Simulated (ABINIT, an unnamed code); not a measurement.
# Lattice dynamics of NbC (Niobocarbide) in two programs, part 4 of 4

Aim: the phonon dispersion of NbC (Niobocarbide), checked by a second program.

ABINIT 10.8.3; DFT PBE, scalar-relativistic, plane waves, PseudoDojo norm-conserving pseudopotentials.

So far, highest frequency (cm⁻¹): step 7 (dispersion) 644.

**9. A second program**

A second program on the same cell, potentials, cutoff and meshes tests the implementation of the phonon response, not its convergence.

This step: DFT PBE, scalar-relativistic, plane waves, PseudoDojo norm-conserving pseudopotentials (unnamed code).

Contents of input.yaml:

```yaml
crystal:
  lattice:
    - [0.0, 2.2431415098, 2.2431415098]
    - [2.2431415098, 0.0, 2.2431415098]
    - [2.2431415098, 2.2431415098, 0.0]
  atoms:
    - { symbol: Nb, position: [0.0, 0.0, 0.0] }
    - { symbol: C, position: [0.5, 0.5, 0.5] }
kpoints:
  mp_grid: { grid: [10, 10, 10] }
hamiltonian:
  xc: pbe
  pseudopotentials: { kind: nc, accuracy: standard }
scf:
  occupations: { method: gaussian, width: 0.27211 }
output:
  eigenvalues: true
basis:
  ecutwfc: 1006.821
phonons:
  method: dfpt
  qmesh: [2, 2, 2]
  temperatures: { t_max: 1000, t_step: 50 }
  qpath:
    path:
      - [[0.0, 0.0, 0.0], [0.5, 0.0, 0.5], [0.625, 0.25, 0.625]]
      - [[0.375, 0.375, 0.75], [0.0, 0.0, 0.0], [0.5, 0.5, 0.5], [0.5, 0.25, 0.75], [0.5, 0.0, 0.5]]
    npoints: 10
  electrical_resistivity: { temperatures: [77, 300], mesh: [20, 20, 20] }
```

Launch:

```sh
$ dft run input.yaml --threads 4 --pin off --max-ram 16384MiB --backend cpu --events-out ev --progress --plain --runs-dir out
```

Numbers of over 12 decimals in the logs are rounded to 6 here.

Output:

```text
Warning: basis.ecutwfc = 1006.821 eV is below the records' recommended 1115.666836 eV, and the density's cutoff is lower with it unless basis.ecutrho_ratio is high enough to keep the records' density cutoff: compare with a run at a higher cutoff
Engine: dft, x86_64-unknown-linux-gnu
Pseudopotentials: kind: nc
Pseudopotential: Nb, nc, valence charge 13, recommended cutoff 1115.666836 eV (normal), Nb.nc.paw (PseudoDojo's, or run here from an input of PseudoDojo's; its table is named by hamiltonian.pseudopotentials.accuracy)
Pseudopotential: C, nc, valence charge 4, recommended cutoff 1115.666836 eV (normal), C.nc.paw (PseudoDojo's, or run here from an input of PseudoDojo's; its table is named by hamiltonian.pseudopotentials.accuracy)
Functional definition: PBE
  parameter kappa = 0.804
  parameter beta = 0.066725
  exchange = pbe_x(kappa = kappa, mu = beta*pi^2/3)
  correlation = pbe_c(beta = beta)
Crystal: 2 atoms, lattice volume = 22.574 Å³
Basis set: ecut = 1006.821 eV, 1639 PW (Γ), exchange–correlation on 72×72×72 points (8 copies of the dense FFT grid, shifted against one another)
Bands: 13, of which v1, the nominal top of the filled ones, is band 9 counted from 1 (8 counted from 0)
Symmetry: 48 space group operations
k-points: 47 of 1000
Non-local potential: Nb, projectors of the file, l = 0: 2, l = 1: 2, l = 2: 2
Non-local potential: C, projectors of the file, l = 0: 2, l = 1: 2
Initial density: superposition of atomic densities (chi_scale 0.1, normalization cell, long waves kept (reshape's long-wave potential 0.00 eV rms))
Initial wavefunctions: pseudopotential atomic-orbital guess
Functional: x = pbe(κ = 0.804, μ = 0.219515), c = pbe(β = 0.066725)
SCF iter   1: F=—  HF=-1862.167827 eV  |F-HF|=—  |Δ(HF+E_count)|=         —  Δρ=1.67e-1  dr2=9.06e0  ethr=3.10e-3  ⟨swp⟩=6.2  Hψ=8745  notcnv=0
automatic band count: the SCF goes on with 17 bands, as 13 were too few: they end inside the smearing window of the response
preconditioner: auto → none  [insulator: Δε(μ)=0.313 eV  Ē_g=14.827 eV  σ=0.272 eV  W_gap=0.52  n_scr=8 (ndim 8)  ℏωp=23.4 eV  f_vac=0.000  D(μ)=0.55/eV (n_scr^D=0)  ε∞_Penn≈3.5]
SCF iter   2: F=—  HF=-1861.296563 eV  |F-HF|=—  |Δ(HF+E_count)|=   8.71e-1  Δρ=1.47e-1  dr2=6.17e0  ethr=3.10e-3  ⟨swp⟩=4.4  Hψ=2176  notcnv=0  defer=152
SCF iter   3: F=—  HF=-1859.923437 eV  |F-HF|=—  |Δ(HF+E_count)|=    1.37e0  Δρ=2.49e-2  dr2=8.91e-2  ethr=3.10e-3  ⟨swp⟩=3.4  Hψ=1798  notcnv=0  defer=138
SCF iter   4: F=—  HF=-1859.982891 eV  |F-HF|=—  |Δ(HF+E_count)|=   5.95e-2  Δρ=2.89e-2  dr2=2.32e-1  ethr=5.24e-4  ⟨swp⟩=2.2  Hψ=1652  notcnv=0  defer=141  recentre
SCF iter   5: F=—  HF=-1859.908477 eV  |F-HF|=—  |Δ(HF+E_count)|=   7.44e-2  Δρ=5.03e-3  dr2=4.27e-3  ethr=5.24e-4  ⟨swp⟩=2.0  Hψ=1112  notcnv=0  defer=141
SCF iter   6: F=—  HF=-1859.907519 eV  |F-HF|=—  |Δ(HF+E_count)|=   9.57e-4  Δρ=1.96e-3  dr2=8.43e-4  ethr=2.51e-5  ⟨swp⟩=1.6  Hψ=903  notcnv=0  defer=141
SCF iter   7: F=—  HF=-1859.907270 eV  |F-HF|=—  |Δ(HF+E_count)|=   2.49e-4  Δρ=3.44e-4  dr2=2.89e-5  ethr=4.96e-6  ⟨swp⟩=2.5  Hψ=1066  notcnv=0  defer=141
SCF iter   8: F=—  HF=-1859.907264 eV  |F-HF|=—  |Δ(HF+E_count)|=   6.27e-6  Δρ=2.82e-5  dr2=1.92e-7  ethr=1.70e-7  ⟨swp⟩=2.6  Hψ=1091  notcnv=0  defer=141
SCF iter   9: F=—  HF=-1859.907261 eV  |F-HF|=—  |Δ(HF+E_count)|=   2.58e-6  Δρ=1.96e-6  dr2=8.52e-10  ethr=1.13e-9  ⟨swp⟩=3.0  Hψ=1263  notcnv=0  defer=137
SCF iter  10: F=-1859.907261 eV  HF=-1859.907261 eV  |F-HF|=2.05e-12  |Δ(HF+E_count)|=  3.59e-10  Δρ=1.26e-7  dr2=2.60e-12  ethr=1.00e-12  ⟨swp⟩=14.7  Hψ=6401  notcnv=0
SCF 1 converged in 10 iterations: F = -1859.907261 eV  dr2 = 2.60e-12
phonons: the bands overlap, so this run is a metal and interpolates without the dipole-dipole term. If the crystal is really an insulator or semiconductor, its LO-TO splitting is missing
NSCF: frozen V_eff on 47 k-points
NSCF: frozen V_eff on 102 k-points
DFPT response loops at q = (0, 0, 0) (fractional): preconditioner auto → Kerker (q_TF=auto, 2.602 Å⁻¹) (partly filled bands, converged f_vac=0.000); β = 1.00, the filter's whole step (`scf.mixing.beta` (0.50) is not read by the response loops under this deck's `scf.mixing.preconditioner`; to damp them name `kerker` or `kerker_dos`, under which they read `scf.mixing.beta`, and type it under 1.00, their step now; both keys bind the ground state too); Broyden in place of MSR1
NSCF: frozen V_eff on 564 k-points
DFPT response loops at q = (0, 0, -0.5) (fractional): mixed as the last ones told, above
NSCF: frozen V_eff on 342 k-points
DFPT response loops at q = (0, -0.5, -0.5) (fractional): mixed as the last ones told, above
Bands: 17, of which v1, the nominal top of the filled ones, is band 9 counted from 1 (8 counted from 0)
SCF iter   1: F=—  HF=-1862.167827 eV  |F-HF|=—  |Δ(HF+E_count)|=         —  Δρ=1.67e-1  dr2=9.06e0  ethr=3.10e-3  ⟨swp⟩=6.2  Hψ=4975  notcnv=0
SCF iter   2: F=—  HF=-1861.296563 eV  |F-HF|=—  |Δ(HF+E_count)|=   8.71e-1  Δρ=1.47e-1  dr2=6.17e0  ethr=3.10e-3  ⟨swp⟩=4.4  Hψ=2176  notcnv=0  defer=152
SCF iter   3: F=—  HF=-1859.923437 eV  |F-HF|=—  |Δ(HF+E_count)|=    1.37e0  Δρ=2.49e-2  dr2=8.91e-2  ethr=3.10e-3  ⟨swp⟩=3.4  Hψ=1798  notcnv=0  defer=138
SCF iter   4: F=—  HF=-1859.982891 eV  |F-HF|=—  |Δ(HF+E_count)|=   5.95e-2  Δρ=2.89e-2  dr2=2.32e-1  ethr=5.24e-4  ⟨swp⟩=2.2  Hψ=1652  notcnv=0  defer=141  recentre
SCF iter   5: F=—  HF=-1859.908477 eV  |F-HF|=—  |Δ(HF+E_count)|=   7.44e-2  Δρ=5.03e-3  dr2=4.27e-3  ethr=5.24e-4  ⟨swp⟩=2.0  Hψ=1112  notcnv=0  defer=141
SCF iter   6: F=—  HF=-1859.907519 eV  |F-HF|=—  |Δ(HF+E_count)|=   9.57e-4  Δρ=1.96e-3  dr2=8.43e-4  ethr=2.51e-5  ⟨swp⟩=1.6  Hψ=903  notcnv=0  defer=141
SCF iter   7: F=—  HF=-1859.907270 eV  |F-HF|=—  |Δ(HF+E_count)|=   2.49e-4  Δρ=3.44e-4  dr2=2.89e-5  ethr=4.96e-6  ⟨swp⟩=2.5  Hψ=1066  notcnv=0  defer=141
SCF iter   8: F=—  HF=-1859.907264 eV  |F-HF|=—  |Δ(HF+E_count)|=   6.27e-6  Δρ=2.82e-5  dr2=1.92e-7  ethr=1.70e-7  ⟨swp⟩=2.6  Hψ=1091  notcnv=0  defer=141
SCF iter   9: F=—  HF=-1859.907261 eV  |F-HF|=—  |Δ(HF+E_count)|=   2.58e-6  Δρ=1.96e-6  dr2=8.52e-10  ethr=1.13e-9  ⟨swp⟩=3.0  Hψ=1263  notcnv=0  defer=137
SCF iter  10: F=-1859.907261 eV  HF=-1859.907261 eV  |F-HF|=1.36e-12  |Δ(HF+E_count)|=  3.59e-10  Δρ=1.27e-7  dr2=2.64e-12  ethr=1.00e-12  ⟨swp⟩=3.0  Hψ=2649  notcnv=0
SCF 2 converged in 10 iterations: F = -1859.907261 eV  dr2 = 2.64e-12
NSCF: frozen V_eff on 256 k-points
SCF converged after 10 iterations
Free energy (F): -1859.907261 eV
Harris-Foulkes:  -1859.907261 eV  (|F-HF|=2.05e-12)
Internal energy: -1859.887592 eV  (E = F + TS)
E sigma→0 (E₀):  -1859.897426 eV
Entropy (-TS):   -0.019669 eV (-9.835 meV/atom)
Fermi energy:    18.743089 eV
--- Per-component energies (eV) ---
  E_band       = -33.805321
  E_kinetic    = 601.359596
  E_local      = -913.136036  (includes V_loc(G=0)·N_el)
  E_nonlocal   = 206.894941
  E_hartree    = 201.986215
  E_xc         = -413.875702
  E_vxc        = -332.896245  (∫ρ·V_xc dr)
  E_ewald      = -1543.116606
  E_smearing   = -0.019669  (= −TS)
  E_closure    = 0.000000  (closes the sum)
  Σ components = -1859.907261   (vs F -1859.907261, Δ=0.00e0)
--- Band table (eV; the first three rows and the last of 47) ---
  k-point 0: bands = [... 5 lower, 17.4505, 17.4505, 17.4505, 18.5291, 18.5291, 18.5291, 19.0903, 19.0903, ... 4 higher]
  k-point 1: bands = [... 5 lower, 16.4838, 16.8409, 16.8409, 17.9390, 17.9390, 19.0223, 20.7809, 20.7809, ... 4 higher]
  k-point 2: bands = [... 5 lower, 14.9123, 15.5175, 15.5175, 18.5250, 18.5250, 19.5794, 22.9132, 22.9132, ... 4 higher]
  k-point 46: bands = [... 5 lower, 14.3470, 14.3903, 14.4785, 19.4937, 20.9318, 21.9168, 23.4199, 24.3710, ... 4 higher]
--- Phonons (Γ-DFPT): 2 representative perturbations + reference (Σ response iterations 7) ---
  ASR residual: 1.683e-4 → 0.000e0 eV/Å²; symmetrization residual: 2.662e-8 eV/Å²
  ASR residual per site (eV/Å²): 1.68e-4 8.72e-5
  Γ frequencies (cm⁻¹): 0.00 0.00 0.00 518.03 518.03 518.03
--- Phonons (arbitrary-q DFPT): 3 irreducible q on the 2×2×2 mesh ---
  q = [0.0000, 0.0000, 0.0000] (star 1, of the zone-centre solve; hermiticity 5.07e-9, symmetrization 9.31e-15): -0.00 -0.00 0.00 518.03 518.03 518.03
  q = [0.0000, 0.0000, -0.5000] (star 4, 2 solved perturbations on 282 of 1000 k-point pairs; hermiticity 6.39e-14, symmetrization 1.52e-13): 105.43 105.43 158.57 579.94 579.94 644.03
  q = [0.0000, -0.5000, -0.5000] (star 3, 4 solved perturbations in 546 linear systems a pass and spin channel, the states on 171 of 1000 k-point pairs; hermiticity 1.45e-8, symmetrization 9.46e-14): 203.55 203.55 235.60 535.78 535.78 578.37
  sum rule: each row above includes the acoustic sum rule's correction from the zone centre's row sums; it moved no ω² by more than (1.41 cm⁻¹)²
  mesh force constants: q→R imaginary residual 2.14e-17; ASR residual 1.683e-4 → 0.000e0 eV/Å²; symmetrization residual 1.776e-14 eV/Å²
  interpolated dispersion: 62 rows × 6 modes
  density of states and harmonic sums: on the 24×24×24 q-mesh, interpolated from the force constants of a 2×2×2 supercell (no non-analytic term)
  largest difference from the sums on the solved wave vectors: F 5.18e-2 eV, S 8.41e-5 and C_V 3.23e-5 eV/K
  zero-point energy: 0.135593 eV/cell   skipped modes (ω ≤ 0): 3   left out of the sums: 3.62e-5 of the cell's modes: C_V's classical limit lies that fraction below 3 k_B per atom; for a crystal, a wire or a layer, F and S can be off by more, and a phonons.interpolated_qmesh denser along its periods is the remedy for the sampling
--- Electrical resistivity: potentials and phonons of a 2×2×2 supercell ---
  scattering by harmonic phonons alone, with no dipole-dipole term; scattering by other electrons, impurities, surfaces and spin disorder is left out, and so is spin–orbit coupling
  the resistivity is that of a variational response, whose dependence on the energy is improved iteratively
  at the Fermi level of each mesh (of a tensor a third of its trace):
           mesh   spin    states/(eV spin)  plasma energy (eV)         λ      λ_tr    ħω_log (meV)
       20×20×20                     0.3679              7.3775    0.9033    1.0878          25.135
       10×10×10                     0.3600              7.2571    0.8688    1.0512          24.918
          5×5×5                     0.4082              6.8622    0.9620    1.1681          24.994
  resistivity on the deck's mesh, µΩ·cm:
     T (K)       trace/3  mesh converged            xx            yy            zz    lowest order   relaxation time
     77.00      1.9571e0             yes      1.9571e0      1.9571e0      1.9571e0        2.5197e0          1.8009e0
    300.00      2.0403e1             yes      2.0403e1      2.0403e1      2.0403e1        2.1073e1          1.7301e1
  mean free path at 77 K (of a tensor a third of its trace): 44.7 nm by what each carries, 37.1 by the Fermi surface alone
  Hall coefficient in a weak field at 77 K (a third of the trace): -9.474e-11 m³/C (as a tensor it moves by 2.9 % between the two finest meshes); by each state's relaxation time: -1.010e-10 m³/C; by a constant relaxation time: -8.806e-11 m³/C
  mean free path at 300 K (of a tensor a third of its trace): 3.65 nm by what each carries, 3.56 by the Fermi surface alone
  Hall coefficient in a weak field at 300 K (a third of the trace): -7.382e-11 m³/C (as a tensor it moves by 3.4 % between the two finest meshes); by each state's relaxation time: -8.855e-11 m³/C; by a constant relaxation time: -8.794e-11 m³/C
  the resistivity times a path that all electrons share, by the Fermi surface of the deck's mesh alone (a third of the trace): 7.269e-16 Ω·m²
  not converged in the mesh (λ; λ_tr): between neighbouring meshes, the two finest first, λ moves by 3.82 % and 10.73 %, λ_tr by 3.37 % and 11.12 % and the resistivity by up to 1.03 % and 24.36 %; an estimate, no bound, puts it up to 9.1e-8 % above the Boltzmann equation's exact value after up to 5 iterations (at most 30 are made, fewer where the estimate is under 1.0e-6 % of each spin channel's own resistivity)
  vibrations of 8 cells: unjudged by the run; compare a larger repeat
  the changes of the potential over all sites missed a rigid shift's by 0.00 % (the site terms' by 0.00 %)
  between the force constants' wavevectors the phonons are obtained by Fourier interpolation alone: along a vector of fewer than three repeats the shortest translation of the supercell is 6.345 Å, and under 7.500 Å the phonon self-energy is left out by default: enlarge phonons.supercell (under dfpt, phonons.qmesh)
```

Run time: 52 s. Hardware: 4 threads of Intel Xeon 6975P-C (Granite Rapids), shared host; peak memory 1.2 GiB.

This step gave:

* sum-rule residual before enforcement: 1.68e-4 eV/Å²
* highest optical zone-centre mode (no LO-TO term): 518.0 cm⁻¹
* lowest optical zone-centre mode: 518.0 cm⁻¹
* lowest mode on the q mesh (acoustic ones at the zone centre apart): 105.4 cm⁻¹

**10. The two compared: ABINIT PseudoDojo and the unnamed code, PseudoDojo**

Worked out from the results:

- root-mean-square difference: 0.11 cm⁻¹
- largest difference: 0.15 cm⁻¹
- root-mean-square difference on the path: 0.1 cm⁻¹
- largest difference on the path: 0.1 cm⁻¹

The 12 of 15 modes that differ most. Frequencies side by side:

```csv
q (reciprocal lattice),mode,ABINIT PseudoDojo (cm⁻¹),"unnamed code, PseudoDojo (cm⁻¹)"
0 0 0,4,518.2,518
0 0 0,5,518.2,518
0 0 0,6,518.2,518
0.5 0 0,1,105.5,105.4
0.5 0 0,2,105.5,105.4
0.5 0 0,3,158.6,158.6
0.5 0 0,4,580.1,579.9
0.5 0 0,5,580.1,579.9
0.5 0 0,6,644.2,644
0.5 0.5 0,4,535.9,535.8
0.5 0.5 0,5,535.9,535.8
0.5 0.5 0,6,578.5,578.4
```

The interpolated bands of the two lie on top of each other.

At the solved wavevectors the largest difference (acoustic modes at Γ apart) is 0.02 % of the highest mode.

**11. Summary of results**

```yaml
space_group_after_relaxation: Fm-3m
volume_per_atom: 11.3 Å³
highest_optical_zone_centre_mode_no_lo_to_term: 518.2 cm⁻¹
q_mesh: 2×2×2
lowest_mode_on_the_q_mesh_acoustic_ones_at_the_zone_centre_apart: 105.5 cm⁻¹
imaginary_modes_on_the_q_mesh: none
largest_difference_from_dft_pseudodojo: 0.15 cm⁻¹
```

What this shows: NbC (Niobocarbide) is dynamically stable on the 2×2×2 mesh; its spectrum reaches 644 cm⁻¹. At the PBE level the optical modes of NbC (Niobocarbide) at the zone centre lie at 518 cm⁻¹. The base run prints -0.75 GPa, mostly the error of a finite basis; the relaxation, with a smoothed and higher cutoff, had brought the cell to rest. ABINIT PseudoDojo and the unnamed code, PseudoDojo agree to 0.15 cm⁻¹ (0.02 % of the highest mode compared) on all solved modes but the acoustic ones at Γ, without the LO-TO term. These are harmonic frequencies at zero temperature: anharmonic shifts and linewidths and thermal expansion are left out. In a metal the frequencies hang on the k mesh and the smearing, most of all near Kohn anomalies. The runs are without spin polarisation, although the cell has an odd electron count or an open d or f shell, so a magnetic state was not tested. The unnamed code warns that the cutoff lies 10 % under the one recommended for these files; agreement at one cutoff is not convergence. Electron-phonon sums were run after this but are left out, since no second program bore their λ out within 30 %; a λ that a log prints is not taken as a result. The q mesh stands for a supercell only 6.3 Å across, so branches between the solved wavevectors are rough.

[Host names and launcher messages were left out of these logs when they were recorded.]

[Logs are printed without paths, hosts, clocks, repeated set-up lines and the standing remarks that a program may print on its own settings, such as how far it seeks lower states.]

[Hosts, paths, dates, database ids (printed as entryN), source tags and the programs' standing remarks are cut or masked in the printed files.]
